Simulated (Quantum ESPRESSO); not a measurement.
# Phonon transport in SiC (F-43m) with pw.x and phono3py, part 4 of 5

Wanted: κ(T) of SiC with its sensitivity to mesh, solver and scattering.

Experimental results on record:
- thermal conductivity 360 W/m/K near room temperature (given in “Combining the AFLOW GIBBS and Elastic Libraries to efficiently and robustly screen thermo-mechanical properties of solids”, 2017, arXiv:1611.05714)

Quantum ESPRESSO 7.5; DFT PBE, scalar-relativistic, plane waves, GBRV ultrasoft pseudopotentials.

So far. Step 3 (Relaxation): After the last step pw.x solved the final cell once more on a basis chosen for it, which moves the energy without moving the atoms. Step 4 (Ground state at this cell): On a basis chosen for the relaxed cell the pressure is 0.017 GPa, small enough for phonons. The relaxed cell has a = 4.378 Å (conventional setting).

## Step 5: Born charges and dielectric tensor

In a polar crystal the Born charges and ε∞ give the long-range dipole term that a finite supercell misses. They are those of this k-mesh and were not tested on a denser one; where the gap is small they converge slowly, and the LO modes with them.

ph.in

```
phonons
 &inputph
    prefix='x',
    outdir='./tmp',
    fildyn='x.dyn',
    tr2_ph=1.0d-18,
    epsil=.true.,
 /
0.000000000 0.000000000 0.000000000
```

scf.in

```
 &control
    calculation='scf',
    prefix='x',
    outdir='./tmp',
    pseudo_dir='./pseudo',
    tprnfor=.true.,
    tstress=.true.,
 /
 &system
    ibrav=0,
    nat=2,
    ntyp=2,
    ecutwfc=45.0,
    ecutrho=270.0,
    occupations='fixed',
    nbnd=6,
 /
 &electrons
    conv_thr=1.0d-12,
    mixing_beta=0.7,
    electron_maxstep=100,
 /
ATOMIC_SPECIES
 Si     28.0850  Si.upf
 C      12.0110  C.upf
CELL_PARAMETERS angstrom
     0.000000000    2.189000000    2.189000000
     2.189000000    0.000000000    2.189000000
     2.189000000    2.189000000    0.000000000
ATOMIC_POSITIONS crystal
 Si     0.000000000   0.000000000   0.000000000
 C      0.250000000   0.250000000   0.250000000
K_POINTS automatic
 12 12 12 0 0 0
```

The run is started by

```sh
OMP_NUM_THREADS=1 mpirun -n 8 ph.x -nk 8 -in ph.in > ph.out
```

What it wrote:

```text
[banner, memory and clock lines left out]
Program PHONON v.7.5

     ./tmp/x.save/

     IMPORTANT: XC functional enforced from input :
     Exchange-correlation= PBE
                           (   1   4   3   4   0   0   0)
     Any further DFT definition will be discarded
     Please, verify this is what you really want

     G-vector sticks info

     Reading collected, re-writing distributed wavefunctions in ./tmp/

     Number and degeneracy of irreps per q-point
       N         xq(1)         xq(2)         xq(3)   N irreps
       1   0.000000000   0.000000000   0.000000000       2
        3   3

     Calculation of q =    0.0000000   0.0000000   0.0000000

     phonons

     bravais-lattice index     =            0
     lattice parameter (alat)  =       5.8501  a.u.
     unit-cell volume          =     141.5676 (a.u.)^3
     number of atoms/cell      =            2
     number of atomic types    =            2
     kinetic-energy cut-off    =      45.0000  Ry
     charge density cut-off    =     270.0000  Ry
     convergence threshold     =      1.0E-18
     beta                      =       0.7000
     number of iterations used =            4
     Exchange-correlation= PBE
                           (   1   4   3   4   0   0   0)

     celldm(1)=    5.85005  celldm(2)=    0.00000  celldm(3)=    0.00000
     celldm(4)=    0.00000  celldm(5)=    0.00000  celldm(6)=    0.00000

     crystal axes: (cart. coord. in units of alat)
               a(1) = (  0.0000  0.7071  0.7071 )
               a(2) = (  0.7071  0.0000  0.7071 )
               a(3) = (  0.7071  0.7071  0.0000 )

     reciprocal axes: (cart. coord. in units 2 pi/alat)
               b(1) = ( -0.7071  0.7071  0.7071 )
               b(2) = (  0.7071 -0.7071  0.7071 )
               b(3) = (  0.7071  0.7071 -0.7071 )

     Atoms inside the unit cell:

     Cartesian axes

     site n.  atom      mass           positions (alat units)
        1  Si     28.0850   tau(    1) = (    0.00000    0.00000    0.00000  )
        2  C      12.0110   tau(    2) = (    0.35355    0.35355    0.35355  )

     Computing dynamical matrix for
                    q = (   0.0000000   0.0000000   0.0000000 )

     25 Sym.Ops. (with q -> -q+G )

     G cutoff =  234.0579  (  10777 G-vectors)     FFT grid: ( 32, 32, 32)
     G cutoff =  156.0386  (   5817 G-vectors)  smooth grid: ( 25, 25, 25)
     number of k points=    72
                       cart. coord. in units 2pi/alat
        k(    1) = (   0.0000000   0.0000000   0.0000000), wk =   0.0011574
        k(    2) = (   0.0589256   0.0589256  -0.0589256), wk =   0.0092593
        k(    3) = (   0.1178511   0.1178511  -0.1178511), wk =   0.0092593
        k(    4) = (   0.1767767   0.1767767  -0.1767767), wk =   0.0092593
        k(    5) = (   0.2357023   0.2357023  -0.2357023), wk =   0.0092593
        k(    6) = (   0.2946278   0.2946278  -0.2946278), wk =   0.0092593
        k(    7) = (  -0.3535534  -0.3535534   0.3535534), wk =   0.0046296
        k(    8) = (   0.1178511   0.0000000  -0.0000000), wk =   0.0069444
        k(    9) = (   0.1767767   0.0589256  -0.0589256), wk =   0.0277778
        k(   10) = (   0.2357023   0.1178511  -0.1178511), wk =   0.0277778
        k(   11) = (   0.2946278   0.1767767  -0.1767767), wk =   0.0277778
        k(   12) = (   0.3535534   0.2357023  -0.2357023), wk =   0.0277778
        k(   13) = (  -0.2946278  -0.4124790   0.4124790), wk =   0.0277778
        k(   14) = (  -0.2357023  -0.3535534   0.3535534), wk =   0.0277778
        k(   15) = (  -0.1767767  -0.2946278   0.2946278), wk =   0.0277778
        k(   16) = (  -0.1178511  -0.2357023   0.2357023), wk =   0.0277778
[...]
k(   65) = (  -0.2357023  -0.4714045   0.7071068), wk =   0.0277778
        k(   66) = (  -0.1767767  -0.4124790   0.6481812), wk =   0.0555556
        k(   67) = (  -0.1178511  -0.3535534   0.5892557), wk =   0.0277778
        k(   68) = (  -0.1178511  -0.4714045   0.7071068), wk =   0.0277778
        k(   69) = (  -0.0589256  -0.4124790   0.6481812), wk =   0.0555556
        k(   70) = (   0.0000000  -0.3535534   0.5892557), wk =   0.0277778
        k(   71) = (  -0.7071068   0.2357023   0.0000000), wk =   0.0138889
        k(   72) = (  -0.7071068   0.3535534   0.0000000), wk =   0.0069444

     PseudoPot. # 1 for Si read from file:
     ./pseudo/Si.upf
     Pseudo is Ultrasoft + core correction, Zval =  4.0
     Using radial grid of  899 points,  6 beta functions with:
                l(1) =   0
                l(2) =   0
                l(3) =   1
                l(4) =   1
                l(5) =   2
                l(6) =   2
     Q(r) pseudized with  8 coefficients,  rinner =    0.900   0.900   0.900
                                                       0.900   0.900

     PseudoPot. # 2 for C  read from file:
     ./pseudo/C.upf
     Pseudo is Ultrasoft + core correction, Zval =  4.0
     Using radial grid of  721 points,  4 beta functions with:
                l(1) =   0
                l(2) =   0
                l(3) =   1
                l(4) =   1
     Q(r) pseudized with  8 coefficients,  rinner =    1.100   1.100   1.100

     Mode symmetry, T_d (-43m)  point group:

     Electric field:
     Dielectric constant
     Born effective charges as d Force / d E

     Atomic displacements:
     There are    2 irreducible representations

     Representation     1      3 modes -  To be done

     Representation     2      3 modes -  To be done

     Alpha used in Ewald sum =   2.8000

     Electric Fields Calculation

      thresh= 1.000E-02 alpha_mix =  0.700 |ddv_scf|^2 =  9.759E-08

      thresh= 3.124E-05 alpha_mix =  0.700 |ddv_scf|^2 =  2.406E-09

      thresh= 4.905E-06 alpha_mix =  0.700 |ddv_scf|^2 =  2.293E-10

      thresh= 1.514E-06 alpha_mix =  0.700 |ddv_scf|^2 =  1.501E-12

      thresh= 1.225E-07 alpha_mix =  0.700 |ddv_scf|^2 =  1.319E-14

      thresh= 1.149E-08 alpha_mix =  0.700 |ddv_scf|^2 =  1.921E-16

      thresh= 1.386E-09 alpha_mix =  0.700 |ddv_scf|^2 =  3.425E-18

      thresh= 1.851E-10 alpha_mix =  0.700 |ddv_scf|^2 =  8.081E-20

     End of electric fields calculation

          Dielectric constant in cartesian axis

          (       6.988053515       0.000000000       0.000000000 )
          (       0.000000000       6.988053515       0.000000000 )
          (       0.000000000       0.000000000       6.988053515 )

          Effective charges (d Force / dE) in cartesian axis without acoustic sum rule applied (asr)

           atom    1  Si    Mean Z*:        2.70798
      Ex  (        2.70798        0.00000        0.00000 )
      Ey  (        0.00000        2.70798        0.00000 )
      Ez  (        0.00000        0.00000        2.70798 )
           atom    2  C     Mean Z*:       -2.71013
      Ex  (       -2.71013        0.00000        0.00000 )
      Ey  (        0.00000       -2.71013       -0.00000 )
      Ez  (        0.00000       -0.00000       -2.71013 )

          Effective charges Sum: Mean:       -0.00214
             -0.00214        0.00000        0.00000
              0.00000       -0.00214        0.00000
              0.00000       -0.00000       -0.00214

          Effective charges (d Force / dE) in cartesian axis with asr applied:
           atom    1  Si    Mean Z*:        2.70906
      E*x (        2.70906       -0.00000       -0.00000 )
      E*y (       -0.00000        2.70906        0.00000 )
      E*z (       -0.00000        0.00000        2.70906 )
           atom    2  C     Mean Z*:       -2.70906
      E*x (       -2.70906        0.00000        0.00000 )
      E*y (        0.00000       -2.70906       -0.00000 )
      E*z (        0.00000       -0.00000       -2.70906 )

     Representation #   1 modes #   1   2   3

     Self-consistent Calculation

      thresh= 1.000E-02 alpha_mix =  0.700 |ddv_scf|^2 =  3.048E-07

      thresh= 5.521E-05 alpha_mix =  0.700 |ddv_scf|^2 =  2.290E-09

      thresh= 4.786E-06 alpha_mix =  0.700 |ddv_scf|^2 =  9.780E-12

      thresh= 3.127E-07 alpha_mix =  0.700 |ddv_scf|^2 =  1.511E-13

      thresh= 3.887E-08 alpha_mix =  0.700 |ddv_scf|^2 =  1.832E-15

      thresh= 4.281E-09 alpha_mix =  0.700 |ddv_scf|^2 =  1.344E-17

      thresh= 3.667E-10 alpha_mix =  0.700 |ddv_scf|^2 =  8.354E-19

     End of self-consistent calculation

     Convergence has been achieved

     Representation #   2 modes #   4   5   6

     Self-consistent Calculation

      thresh= 1.000E-02 alpha_mix =  0.700 |ddv_scf|^2 =  2.184E-08

      thresh= 1.478E-05 alpha_mix =  0.700 |ddv_scf|^2 =  1.751E-09

      thresh= 4.185E-06 alpha_mix =  0.700 |ddv_scf|^2 =  1.470E-11

      thresh= 3.834E-07 alpha_mix =  0.700 |ddv_scf|^2 =  2.360E-13

      thresh= 4.858E-08 alpha_mix =  0.700 |ddv_scf|^2 =  8.248E-15

      thresh= 9.082E-09 alpha_mix =  0.700 |ddv_scf|^2 =  3.427E-17

      thresh= 5.854E-10 alpha_mix =  0.700 |ddv_scf|^2 =  1.338E-18

      thresh= 1.157E-10 alpha_mix =  0.700 |ddv_scf|^2 =  1.615E-20

     End of self-consistent calculation

     Convergence has been achieved

     Number of q in the star =    1
     List of q in the star:
          1   0.000000000   0.000000000   0.000000000

          Dielectric constant in cartesian axis

          (       6.988053515       0.000000000       0.000000000 )
          (       0.000000000       6.988053515       0.000000000 )
          (       0.000000000       0.000000000       6.988053515 )

          Effective charges (d Force / dE) in cartesian axis without acoustic sum rule applied (asr)

           atom    1  Si    Mean Z*:        2.70798
      Ex  (        2.70798        0.00000        0.00000 )
      Ey  (        0.00000        2.70798        0.00000 )
      Ez  (        0.00000        0.00000        2.70798 )
           atom    2  C     Mean Z*:       -2.71013
      Ex  (       -2.71013        0.00000        0.00000 )
      Ey  (        0.00000       -2.71013       -0.00000 )
      Ez  (        0.00000       -0.00000       -2.71013 )

          Effective charges Sum: Mean:       -0.00214
             -0.00214        0.00000        0.00000
              0.00000       -0.00214        0.00000
              0.00000       -0.00000       -0.00214

          Effective charges (d Force / dE) in cartesian axis with asr applied:
           atom    1  Si    Mean Z*:        2.70906
      E*x (        2.70906       -0.00000       -0.00000 )
      E*y (       -0.00000        2.70906        0.00000 )
      E*z (       -0.00000        0.00000        2.70906 )
           atom    2  C     Mean Z*:       -2.70906
      E*x (       -2.70906        0.00000        0.00000 )
      E*y (        0.00000       -2.70906       -0.00000 )
      E*z (        0.00000       -0.00000       -2.70906 )

     Diagonalizing the dynamical matrix

     q = (    0.000000000   0.000000000   0.000000000 )

 **************************************************************************
     freq (    1) =       0.078167 [THz] =       2.607359 [cm-1]
     freq (    2) =       0.078167 [THz] =       2.607359 [cm-1]
     freq (    3) =       0.078167 [THz] =       2.607359 [cm-1]
     freq (    4) =      23.275878 [THz] =     776.399708 [cm-1]
     freq (    5) =      23.275878 [THz] =     776.399708 [cm-1]
     freq (    6) =      23.275878 [THz] =     776.399708 [cm-1]
 **************************************************************************

     Mode symmetry, T_d (-43m)  point group:

     freq (   1-   3) =          2.6  [cm-1]   --> T_2  G_15 P_4   I+R
     freq (   4-   6) =        776.4  [cm-1]   --> T_2  G_15 P_4   I+R
```

Wall time 13 s (8 MPI ranks of Arm Neoverse V2, shared host).

Numbers from this step:

```yaml
gamma_frequencies: 2.61, 2.61, 2.61, 776.4, 776.4, 776.4 cm⁻¹ (negative: imaginary)
gamma_symmetry: T_2 G_15 P_4 I+R, T_2 G_15 P_4 I+R, T_2 G_15 P_4 I+R, T_2 G_15 P_4 I+R, T_2 G_15 P_4 I+R, T_2 G_15 P_4 I+R
```

ε∞:

```
6.99 0.00 0.00
0.00 6.99 0.00
0.00 0.00 6.99
```

Born charge (rows field, columns displacement), before the sum rule (e), principal values of the symmetric part by kind of site:

```
atom  atoms with these values    low  middle   high   mean
 Si1                        1   2.71    2.71   2.71   2.71
  C2                        1  -2.71   -2.71  -2.71  -2.71
```

In full for Si1:

```
2.71 0.00 0.00
0.00 2.71 0.00
0.00 0.00 2.71
```

The Born charges sum to zero within 0.0021 e; the rest is removed before use. Acoustic frequencies in this log differ from zero by the error of the sum rule, which ph.x does not impose.

(Part 4 of 5 ends here.)

[Logs are printed without paths, hosts, clocks, repeated set-up lines and the standing remarks that a program may print on its own settings, such as how far it seeks lower states.]

[Hosts, paths, dates, database ids (printed as entryN), source tags and the programs' standing remarks are cut or masked in the printed files.]

[A step with changed settings may run another functional than the one named; its input shows which.]

[Of the runs on displaced cells, only some may be shown.]
